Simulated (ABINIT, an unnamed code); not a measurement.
# Converging GW for Ca3BiN (Pm-3m) in ABINIT

What does each rung of G0W0 on Ca3BiN (Pm-3m) cost, and what does it buy?

Method: LDA and many-body steps on it, plane waves, in ABINIT 10.8.3.

## Step 1: Set-up

It takes space group Pm-3m (No. 221, cubic). Conventional cell: a = 4.888 Å, b = 4.888 Å, c = 4.888 Å, α = 90.00°, β = 90.00°, γ = 90.00°. Nearest to Ca lie 2 N at 2.44 Å. Nearest to Bi lie 12 Ca at 3.46 Å. N has 6 Ca at 2.44 Å nearest. Farther neighbours and most contacts between anions are not listed.

As a file:

```cif
data_structure
_symmetry_space_group_name_H-M 'Pm-3m'
_symmetry_Int_Tables_number 221
_cell_length_a 4.8884
_cell_length_b 4.8884
_cell_length_c 4.8884
_cell_angle_alpha 90.000
_cell_angle_beta 90.000
_cell_angle_gamma 90.000
_cell_volume 116.82
loop_
_atom_site_label
_atom_site_type_symbol
_atom_site_symmetry_multiplicity
_atom_site_Wyckoff_symbol
_atom_site_fract_x
_atom_site_fract_y
_atom_site_fract_z
_atom_site_occupancy
Ca1 Ca 3 c 0.00000 0.50000 0.50000 1
Bi1 Bi 1 a 0.00000 0.00000 0.00000 1
N1 N 1 b 0.50000 0.50000 0.50000 1
```

The cell and positions come from the Crystallography Open Database and are kept as given unless a step says otherwise. Spin-orbit coupling is left out unless a step names it.

## Step 2: Empty states on the mesh, 2×2×2 mesh, 234 bands

This step: ABINIT 10.8.3; DFT, LDA, plane waves, norm-conserving pseudopotentials.

The sums over transitions need many empty states on a uniform mesh; this step solves for them.

The input, run.abi:

```
acell 3*1.0 Angstrom
rprim 
  4.888400000000 0.000000000000 0.000000000000
  0.000000000000 4.888400000000 0.000000000000
  0.000000000000 0.000000000000 4.888400000000
ntypat 3
znucl 20 83 7
natom 5
typat 1 1 1 2 3
xred 
  0.000000000000 0.500000000000 0.500000000000
  0.500000000000 0.000000000000 0.500000000000
  0.500000000000 0.500000000000 0.000000000000
  0.000000000000 0.000000000000 0.000000000000
  0.500000000000 0.500000000000 0.500000000000
pp_dirpath "pseudos"
pseudos "Ca.upf, Bi.upf, N.upf"
ecut 36
ngkpt 2 2 2
nshiftk 1
shiftk 0 0 0
kptopt 1
chksymbreak 0
iscf -2
irdden 1
istwfk *1
nband 234
nbdbuf 20
tolwfr 1e-09
nstep 60
prtvol 0
indata_prefix "in"
outdata_prefix "out"
tmpdata_prefix "tmp"
```

Command:

```console
$ OMP_NUM_THREADS=1 mpirun -n 4 abinit run.abi > log
```

Numbers of over 12 decimals in the logs are rounded to 6 here.

What it wrote:

```text
.Version 10.8.3 of ABINIT. v10.8.2 released Aug 2026.

 Symmetries : space group Pm -3 m (#221); Bravais cP (primitive cubic)
[... echo of the input left out ...]
== DATASET  1 ==================================================================
-   mpi_nproc: 4, omp_nthreads: 1 (-1 if OMP is not activated)

--- !DatasetInfo
iteration_state: {dtset: 1, }
dimensions: {natom: 5, nkpt: 4, mband: 234, nsppol: 1, nspinor: 1, nspden: 1, mpw: 8217, }
cutoff_energies: {ecut:  36.0, pawecutdg:  -1.0, }
[...]
2.83838    2.83838    2.87471    2.87471    2.87472    2.87656    2.87656    2.87656
   2.88857    2.88857    2.88857    2.90618    2.90618    2.90619    2.93346    2.93474
   2.95899    2.95989
 prteigrs : prtvol=0 or 1, do not print more k-points.

== END DATASET(S) ==============================================================
================================================================================

 -outvars: echo values of variables after computation  --------
            nband         234
             nkpt           4
          spgroup         221
 [... the other variables as echoed above ...]

 Calculation completed.
```

Wall time 1.7 min (4 MPI ranks of Arm Neoverse V1, shared host); peak memory 0.55 GiB; 6.7 min of CPU time.

Numbers from this step:

```
gap                                                           : 0.3369 eV
k of the valence top                                          : 0, 0, 0
k of the conduction bottom                                    : 0, 0, 0
least direct gap                                              : 0.3369 eV
k points computed                                             : 4
lowest point of the top converged band, above the valence top : 67.3221 eV
```

On this mesh the gap is 0.337 eV.

The density comes from a self-consistent run that is not shown.

## Step 3: Screening, 2×2×2 mesh, 48 bands, screening to 62.6 eV

The RPA dielectric matrix is built and inverted for each q.

This step: RPA screening on LDA, plane waves, norm-conserving pseudopotentials.

run.abi: that of step 2 with these lines changed.

```diff
@@ -23,10 +23,11 @@
 chksymbreak 0
-iscf -2
-irdden 1
 istwfk *1
-nband 234
-nbdbuf 20
-tolwfr 1e-09
-nstep 60
-prtvol 0
+occopt 1
+irdwfk 1
+optdriver 3
+nband 48
+ecuteps 2.3
+inclvkb 2
+awtr 1
+symchi 1
 indata_prefix "in"
```

What it wrote:

```text
.Version 10.8.3 of ABINIT. v10.8.2 released Aug 2026.

 Symmetries : space group Pm -3 m (#221); Bravais cP (primitive cubic)
[... echo of the input left out ...]
== DATASET  1 ==================================================================
-   mpi_nproc: 4, omp_nthreads: 1 (-1 if OMP is not activated)

--- !DatasetInfo
iteration_state: {dtset: 1, }
dimensions: {natom: 5, nkpt: 4, mband: 48, nsppol: 1, nspinor: 1, nspden: 1, mpw: 8217, }
cutoff_energies: {ecut:  36.0, pawecutdg:  -1.0, }
electrons: {nelect:   5.00000000E+01, charge:   0.00000000E+00, occopt:   1.00000000E+00, tsmear:   1.00000000E-02, }

 SCREENING: Calculation of the susceptibility and dielectric matrices

 Based on a program developped by R.W. Godby, V. Olevano, G. Onida, and L. Reining.
 Incorporated in ABINIT by V. Olevano, G.-M. Rignanese, and M. Torrent.
.Using double precision arithmetic ; gwpc =  8

[... cell and pseudopotentials left out ...]
--------------------------------------------------------------------------------

 ==== K-mesh for the wavefunctions ====
 Number of points in the irreducible wedge :     4
[... list of points left out ...]
 Together with 48 symmetry operations and time-reversal symmetry
 yields     8 points in the full Brillouin Zone.

 ==== Q-mesh for the screening function ====
 Number of points in the irreducible wedge :     4
[... list of points left out ...]
 Together with 48 symmetry operations and time-reversal symmetry
 yields     8 points in the full Brillouin Zone.

 setmesh: FFT mesh size selected  =    32x   32x   32
          total number of points  =        32768

 vcoul_init : cutoff-mode = AUXILIARY_FUNCTION
 q-points for optical limit:   1
     1)      0.000010    0.000020    0.000030

- screening: taking advantage of time-reversal symmetry
- Maximum band index for partially occupied states nbvw = 25
- Remaining bands to be divided among processors   nbcw = 23
- Number of bands treated by each node ~5

 Number of electrons calculated from density =   50.0000; Expected =   50.0000
 average of density, n =  0.063427
 r_s =    1.5555
 omega_plasma =   24.2936 [eV]

 calculating chi0 at frequencies [eV] :
  1    0.000000E+00    0.000000E+00
  2    0.000000E+00    2.429362E+01

--------------------------------------------------------------------------------
  q-point number  1        q = ( 0.000000, 0.000000, 0.000000) [r.l.u.]
--------------------------------------------------------------------------------
[... chi0 elements left out ...]
 For q-point:  0.000010 0.000020 0.000030
  dielectric constant = 305.3437
  dielectric constant without local fields = 366.7239

  Average fulfillment of the sum rule on Im[epsilon] for q-point    1 :     26.34  [%]
[... wings left out ...]
  q-point number  2        q = ( 0.500000, 0.000000, 0.000000) [r.l.u.]
--------------------------------------------------------------------------------
[... chi0 elements left out ...]
  Average fulfillment of the sum rule on Im[epsilon] for q-point    2 :     37.65  [%]

 [... 2 further q-points ...]
```

It took 7.6 s on 4 MPI ranks; peak memory 0.86 GiB.

Numbers from this step:

- ε∞ with local fields, on this mesh, along the program's q direction: 305.3
- the same without local fields: 366.7
- plasma frequency: 24.29 eV
- plane waves in the screening matrix: 123

Local fields lower ε∞ by 17 %. The value itself is an artefact of the mesh, where one narrow direct gap carries too much weight.

## Step 4: 48 bands, 62.6 eV

The self-energy is evaluated for the states that the input lists, and the levels follow from it, in one-shot runs by the linearised quasiparticle equation.

This step: G0W0 on LDA, plane waves, norm-conserving pseudopotentials.

run.abi: that of step 3 with these lines changed.

```diff
@@ -26,8 +26,15 @@
 irdwfk 1
-optdriver 3
+optdriver 4
 nband 48
+gwcalctyp 0
+ecutsigx 36
+symsigma 1
+nkptgw 1
+kptgw 
+  0.0000000000 0.0000000000 0.0000000000
+bdgw 
+  23 27
 ecuteps 2.3
-inclvkb 2
-awtr 1
-symchi 1
+irdscr 1
+ppmodel 1
 indata_prefix "in"
```

What it wrote:

```text
.Version 10.8.3 of ABINIT. v10.8.2 released Aug 2026.

 Symmetries : space group Pm -3 m (#221); Bravais cP (primitive cubic)
[... echo of the input left out ...]
== DATASET  1 ==================================================================
-   mpi_nproc: 4, omp_nthreads: 1 (-1 if OMP is not activated)

--- !DatasetInfo
iteration_state: {dtset: 1, }
dimensions: {natom: 5, nkpt: 4, mband: 48, nsppol: 1, nspinor: 1, nspden: 1, mpw: 8217, }
cutoff_energies: {ecut:  36.0, pawecutdg:  -1.0, }
electrons: {nelect:   5.00000000E+01, charge:   0.00000000E+00, occopt:   1.00000000E+00, tsmear:   1.00000000E-02, }

 SIGMA: Calculation of the GW corrections

 Based on a program developped by R.W. Godby, V. Olevano, G. Onida, and L. Reining.
 Incorporated in ABINIT by V. Olevano, G.-M. Rignanese, and M. Torrent.
.Using double precision arithmetic ; gwpc =  8

[... cell and pseudopotentials left out ...]
--------------------------------------------------------------------------------

 ==== K-mesh for the wavefunctions ====
 Number of points in the irreducible wedge :     4
[... list of points left out ...]
 Together with 48 symmetry operations and time-reversal symmetry
 yields     8 points in the full Brillouin Zone.

 ==== Q-mesh for screening function ====
 Number of points in the irreducible wedge :     4
[... list of points left out ...]
 Together with 48 symmetry operations and time-reversal symmetry
 yields     8 points in the full Brillouin Zone.

 vcoul_init : cutoff-mode = AUXILIARY_FUNCTION
 q-points for optical limit:   1
     1)      0.000010    0.000020    0.000030
 setmesh: FFT mesh size selected  =    50x   50x   50
          total number of points  =       125000

 Number of electrons calculated from density =   50.0000; Expected =   50.0000
 average of density, n =  0.063427
 r_s =    1.5555
 omega_plasma =   24.2936 [eV]

 === KS Band Gaps ===
  >>>> For spin  1
   Minimum direct gap =   0.3368 [eV], located at k-point      :   0.0000  0.0000  0.0000
   Fundamental gap    =   0.3368 [eV], Top of valence bands at :   0.0000  0.0000  0.0000
                                       Bottom of conduction at :   0.0000  0.0000  0.0000
 SIGMA fundamental parameters:
 PLASMON POLE MODEL  1
 number of plane-waves for SigmaX                 8217
 number of plane-waves for SigmaC and W            123
 number of plane-waves for wavefunctions          8217
 number of bands                                    48
 number of independent spin polarizations            1
 number of spinorial components                      1
 number of k-points in IBZ                           4
 number of q-points in IBZ                           4
 number of symmetry operations                      48
 number of k-points in BZ                            8
 number of q-points in BZ                            8
 number of frequencies for dSigma/dE                 9
 frequency step for dSigma/dE [eV]                0.25
 number of omega for Sigma on real axis              0
 max omega for Sigma on real axis  [eV]           0.00
 zcut for avoiding poles [eV]                     0.10

 EPSILON^-1 parameters (SCR file):
 dimension of the eps^-1 matrix on file            123
 dimension of the eps^-1 matrix used               123
 number of plane-waves for wavefunctions          8217
 number of bands                                    48
 number of q-points in IBZ                           4
 number of frequencies                               2
 number of real frequencies                          1
 number of imag frequencies                          1

 matrix elements of self-energy operator (all in [eV])

 Perturbative Calculation

--- !SelfEnergy_ee
iteration_state: {dtset: 1, }
kpoint     : [   0.000,    0.000,    0.000, ]
spin       : 1
KS_gap     :    0.337
QP_gap     :    1.273
Delta_QP_KS:    0.936
data: !SigmaeeData |
     Band     E0 <VxcDFT>   SigX SigC(E0)      Z dSigC/dE  Sig(E)    E-E0       E
       23   6.020 -13.609 -16.157   3.351   0.788  -0.269 -12.977   0.632   6.652
       24   6.020 -13.609 -16.157   3.351   0.788  -0.269 -12.977   0.632   6.652
       25   6.020 -13.609 -16.157   3.351   0.788  -0.269 -12.977   0.632   6.652
       26   6.357 -10.000  -4.814  -3.241   0.807  -0.240  -8.431   1.568   7.925
       27   6.357 -10.000  -4.814  -3.241   0.807  -0.240  -8.431   1.568   7.925

== END DATASET(S) ==============================================================
================================================================================

 -outvars: echo values of variables after computation  --------
           etotal      0.0000000000E+00
            nband          48
             nkpt           4
          spgroup         221
 [... the other variables as echoed above ...]

 Calculation completed.
```

Run time: 4 s. Hardware: 4 MPI ranks; peak memory 0.44 GiB; 16 s of CPU time.

Numbers from this step:

| Quantity | Value |
| --- | --- |
| G0W0 gap on the points computed | 1.273 eV |
| starting gap on the mesh | 0.3369 eV |
| k of the valence top | 0, 0, 0 |
| k of the conduction bottom | 0, 0, 0 |
| Z at the valence top | 0.788 |
| Z at the conduction bottom | 0.807 |
| least direct G0W0 gap on the computed points | 1.273 eV |

The gap on the mesh goes from 0.34 eV to 1.27 eV, a correction of +0.94 eV.

## Step 5: Screening, 2×2×2 mesh, 102 bands, screening to 114.3 eV

This step: RPA screening on LDA, plane waves, norm-conserving pseudopotentials.

run.abi: that of step 4 with these lines changed.

```diff
@@ -26,15 +26,8 @@
 irdwfk 1
-optdriver 4
-nband 48
-gwcalctyp 0
-ecutsigx 36
-symsigma 1
-nkptgw 1
-kptgw 
-  0.0000000000 0.0000000000 0.0000000000
-bdgw 
-  23 27
-ecuteps 2.3
-irdscr 1
-ppmodel 1
+optdriver 3
+nband 102
+ecuteps 4.2
+inclvkb 2
+awtr 1
+symchi 1
 indata_prefix "in"
```

What it wrote:

```text
.Version 10.8.3 of ABINIT. v10.8.2 released Aug 2026.

 Symmetries : space group Pm -3 m (#221); Bravais cP (primitive cubic)
[... echo of the input left out ...]
== DATASET  1 ==================================================================
-   mpi_nproc: 4, omp_nthreads: 1 (-1 if OMP is not activated)

--- !DatasetInfo
iteration_state: {dtset: 1, }
dimensions: {natom: 5, nkpt: 4, mband: 102, nsppol: 1, nspinor: 1, nspden: 1, mpw: 8217, }
cutoff_energies: {ecut:  36.0, pawecutdg:  -1.0, }
electrons: {nelect:   5.00000000E+01, charge:   0.00000000E+00, occopt:   1.00000000E+00, tsmear:   1.00000000E-02, }

 SCREENING: Calculation of the susceptibility and dielectric matrices

 Based on a program developped by R.W. Godby, V. Olevano, G. Onida, and L. Reining.
 Incorporated in ABINIT by V. Olevano, G.-M. Rignanese, and M. Torrent.
.Using double precision arithmetic ; gwpc =  8

[... cell and pseudopotentials left out ...]
--------------------------------------------------------------------------------

 ==== K-mesh for the wavefunctions ====
 Number of points in the irreducible wedge :     4
[... list of points left out ...]
 Together with 48 symmetry operations and time-reversal symmetry
 yields     8 points in the full Brillouin Zone.

 ==== Q-mesh for the screening function ====
 Number of points in the irreducible wedge :     4
[... list of points left out ...]
 Together with 48 symmetry operations and time-reversal symmetry
 yields     8 points in the full Brillouin Zone.

 setmesh: FFT mesh size selected  =    36x   36x   36
          total number of points  =        46656

 vcoul_init : cutoff-mode = AUXILIARY_FUNCTION
 q-points for optical limit:   1
     1)      0.000010    0.000020    0.000030

- screening: taking advantage of time-reversal symmetry
- Maximum band index for partially occupied states nbvw = 25
- Remaining bands to be divided among processors   nbcw = 77
- Number of bands treated by each node ~19

 Number of electrons calculated from density =   50.0000; Expected =   50.0000
 average of density, n =  0.063427
 r_s =    1.5555
 omega_plasma =   24.2936 [eV]

 calculating chi0 at frequencies [eV] :
  1    0.000000E+00    0.000000E+00
  2    0.000000E+00    2.429362E+01

--------------------------------------------------------------------------------
  q-point number  1        q = ( 0.000000, 0.000000, 0.000000) [r.l.u.]
--------------------------------------------------------------------------------
[... chi0 elements left out ...]
 For q-point:  0.000010 0.000020 0.000030
  dielectric constant = 309.8948
  dielectric constant without local fields = 366.8765

  Average fulfillment of the sum rule on Im[epsilon] for q-point    1 :     53.51  [%]
[... wings left out ...]
  q-point number  2        q = ( 0.500000, 0.000000, 0.000000) [r.l.u.]
--------------------------------------------------------------------------------
[... chi0 elements left out ...]
  Average fulfillment of the sum rule on Im[epsilon] for q-point    2 :     62.12  [%]

 [... 2 further q-points ...]
```

It took 22 s on 4 MPI ranks; peak memory 1.1 GiB.

Numbers from this step:

- ε∞ with local fields, on this mesh, along the program's q direction: 309.9
- the same without local fields: 366.9
- plasma frequency: 24.29 eV
- plane waves in the screening matrix: 341

[end of part 1 of 2]

[Paths, hosts, dates, memory and timing lines, banners, echoed tables and standing remarks are left out of the program output.]

[Logs are printed without paths, hosts, clocks, repeated set-up lines and the standing remarks that a program may print on its own settings, such as how far it seeks lower states.]

[Runs of the session that timed out or met a known fault of the program may be left out.]

[Hosts, paths, dates, database ids (printed as entryN), source tags and the programs' standing remarks are cut or masked in the printed files.]

[G0W0 gaps are taken among the corrected bands and points alone; a level outside them can change the order at an edge.]

[Where the unnamed code stands beside ABINIT at settings called matched, ABINIT's density can come from a denser mesh and the files from another edition; pairs whose starting gaps differed by over 0.03 eV were left out, so agreement reads better than it is.]
